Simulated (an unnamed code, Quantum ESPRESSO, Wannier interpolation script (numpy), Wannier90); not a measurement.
# Berry curvature and Hall response of CoO, part 4 of 4

Wanted: a Wannier model of CoO with spin–orbit coupling, checked against the run, and its Hall response.

Quantum ESPRESSO and Wannier90; PBE, plane waves, spinors with spin–orbit coupling; Wannier interpolation.

So far. Step 9 (Interpolation on dense meshes): On the meshes from coarse to fine the spin Hall component z:xy at 200 K reads -474, -474 and -474 (hbar/e) S/cm. The last step changes it by under 1 %, so at the Fermi energy the sum has settled for this model.

### Step 10. Spin Hall conductivity by postw90

Level of this step: PBE plane-wave DFT on spinors with spin-orbit coupling, PseudoDojo norm-conserving fully relativistic potentials; Wannier interpolation, rigid bands, intrinsic parts; majority spin along the axis (Wannier90).

postw90 gives one component by its own formula, as a check of size and sign.

Contents of w.win:

```
(the same file with)
berry = true
berry_task = shc
shc_method = qiao
berry_kmesh = 24 24 24
shc_alpha = 1
shc_beta = 2
shc_gamma = 3
kubo_adpt_smr = false
kubo_smr_fixed_en_width = 0.02
fermi_energy_min = 13.1377
fermi_energy_max = 15.1377
fermi_energy_step = 0.1
```

Command:

```
$ OMP_NUM_THREADS=1 mpirun -n 2 postw90.x w > shc.out
```

The program printed:

```text
[excerpt: banners, tables of k-points and intermediate centres left out]
                                    SYSTEM
                                    ------
                              Lattice Vectors (Ang)
                    a_1     0.000000   2.131500   2.131500
                    a_2     2.131500   0.000000   2.131500
                    a_3     2.131500   2.131500   0.000000
                   Unit Cell Volume:      19.36805  (Ang^3)
                        Reciprocal-Space Vectors (Ang^-1)
                    b_1    -1.473888   1.473888   1.473888
                    b_2     1.473888  -1.473888   1.473888
                    b_3     1.473888   1.473888  -1.473888
 *----------------------------------------------------------------------------*
 |   Site       Fractional Coordinate          Cartesian Coordinate (Ang)     |
 +----------------------------------------------------------------------------+
 | co   1   0.00000   0.00000   0.00000   |    0.00000   0.00000   0.00000    |
 | o    1   0.50000   0.50000   0.50000   |    2.13150   2.13150   2.13150    |
 *----------------------------------------------------------------------------*
 *-------------------------------- POSTW90 -----------------------------------*
 |  Number of Wannier Functions               :                20             |
 |  Number of electrons per state             :                 1             |
 |  Scissor shift applied to conduction bands :             0.000             |
 |  Number of valence bands                   :       not defined             |
 |  Fermi energy     :      21 steps from   13.138 to   15.138 eV             |
 |  Output verbosity (1=low, 5=high)          :                 1             |
 |  Timing Level (1=low, 5=high)              :                 1             |
[... cut ...]
 +----------------------------------------------------------------------------+
 | Completeness relation is fully satisfied [Eq. (B1), PRB 56, 12847 (1997)]  |
 +----------------------------------------------------------------------------+
 |                  b_k Vectors (Ang^-1) and Weights (Ang^2)                  |
 |                  ----------------------------------------                  |
 |            No.         b_k(x)      b_k(y)      b_k(z)        w_b           |
 |            ---        --------------------------------     --------        |
 +----------------------------------------------------------------------------+
 |                           b_k Directions (Ang^-1)                          |
 |                           -----------------------                          |
 |            No.           x           y           z                         |
 |            ---        --------------------------------                     |
 +----------------------------------------------------------------------------+
 Reading restart information from file w.chk :
 written on   at 19:38:00 ... done
 Reading overlaps from w.mmn in get_AA_R
 Reading spin matrices from w.spn in get_SS_R : Created
 Reading spin matrices from w.spn in get_SHC_R : Created
 Reading overlaps from w.mmn in get_SHC_R
 Properties calculated in module  b e r r y
   * Spin Hall Conductivity
     Qiao's SHC (Phys.Rev.B 98.214402)
     Fermi energy scan
 Calculation started
   k-points       wall      diff
 Interpolation grid: 24 24 24
 Using fixed smearing
       fixed smearing width    0.020 eV
 Output data files related to Spin Hall conductivity:
   * w-shc-fermiscan.dat
 All done: postw90 exiting
```

T = 0 K, mesh [24, 24, 24]; the frozen window ends at +1.3 eV, and values beyond are untested. Spin Hall conductivity, z:xy against shift of the Fermi energy, zero at the Fermi energy typed for the model:

```csv
shift of the Fermi energy (eV),"spin Hall conductivity, z:xy ((hbar/e) S/cm)"
-1.000,154
-0.900,-65
-0.800,887
-0.700,135
-0.600,58.7
-0.500,-66.4
-0.400,63.4
-0.300,-180
-0.200,46.9
-0.100,-190
0.000,-504
0.100,-440
0.200,-4.6
0.300,270
0.400,1.7
0.500,3.1
0.600,4.6
0.700,7.4
0.800,9.5
0.900,12.9
1.000,14.5
```

The scan is centred on the Fermi energy typed for the model. At zero temperature and on this coarse mesh it is a rough check: at zero shift it gives -504, and the dense sum at 200 K gave -474 for this component.

### Step 11. A check by hand

The volume an atom is 9.68 Å³, and its cube root, d = 2.13 Å, serves as a length scale. One conductance quantum over that length gives (e²/h)/d = 3.874×10⁻⁵ S / 2.13×10⁻⁸ cm = 1819 S/cm. The computed -945 S/cm is -0.52 of that. For a sample with a resistivity of 50 μΩ cm (σ = 2×10⁴ S/cm, a value assumed for the example) the Hall angle would be -945/20000 = -4.7 %.

### Step 12. Results

| Item | Value |
| --- | --- |
| state | ferromagnetic |
| anomalous Hall conductivity at 200 K (yz, zx, xy) | 0, 0, -945 S/cm |
| anomalous Nernst conductivity at 200 K (yz, zx, xy) | 0, 0, 1.97 A/(m K) |
| spin Hall conductivity z:xy (spin:current,field) at 200 K | -474 (hbar/e) S/cm |
| Wannier functions | 20, miss along the path 7.5 meV r.m.s. near the Fermi energy |

In words: At 200 K the intrinsic Hall conductivity along the spin axis is -945 S/cm. The spin Hall conductivity z:xy is -474 (hbar/e) S/cm, a sizeable value. Within ±1.0 eV this spin Hall component is largest in size, about -481, with the Fermi energy shifted by 0.05 eV, and it changes sign in that range; away from zero shift the mesh wasn't checked. A shift of the Fermi energy by ±0.1 eV moves the largest component between -957 and -395 S/cm, so doping, disorder or another functional can change it much. The Nernst value follows the slope of the Hall curve: the Mott formula on that slope gives 1.7 A/(m K) against 2.0 from the full integral. The curvature on the map reaches about 108 Å². In the results only the spin Hall component with the spin along the moments is given; where spin–orbit splittings are small, it also hangs on the damping of close pairs (0.02 eV here). Only the intrinsic part is computed; wherever there are carriers, scattering adds side-jump and skew parts of either sign. The typed magnetic state was kept; it was not shown to be the lowest, and a real sample may order otherwise. Without a Hubbard U, semilocal functionals describe the d shells of such compounds poorly.

[Logs and program files are shortened in this print: banners, set-up blocks, solver, clock and traceback lines can be left out without a mark of their own.]

[Logs are printed without paths, hosts, clocks, repeated set-up lines and the standing remarks that a program may print on its own settings, such as how far it seeks lower states.]

[Hosts, paths, dates, database ids (printed as entryN), source tags and the programs' standing remarks are cut or masked in the printed files.]

[Where a cell is said to come from a database of computed structures, the database is the Materials Project.]

[Lattice constants of own cells that a recipe calls measured were typed without a cited source.]

[This study's Quantum ESPRESSO runs used version 7.5.]
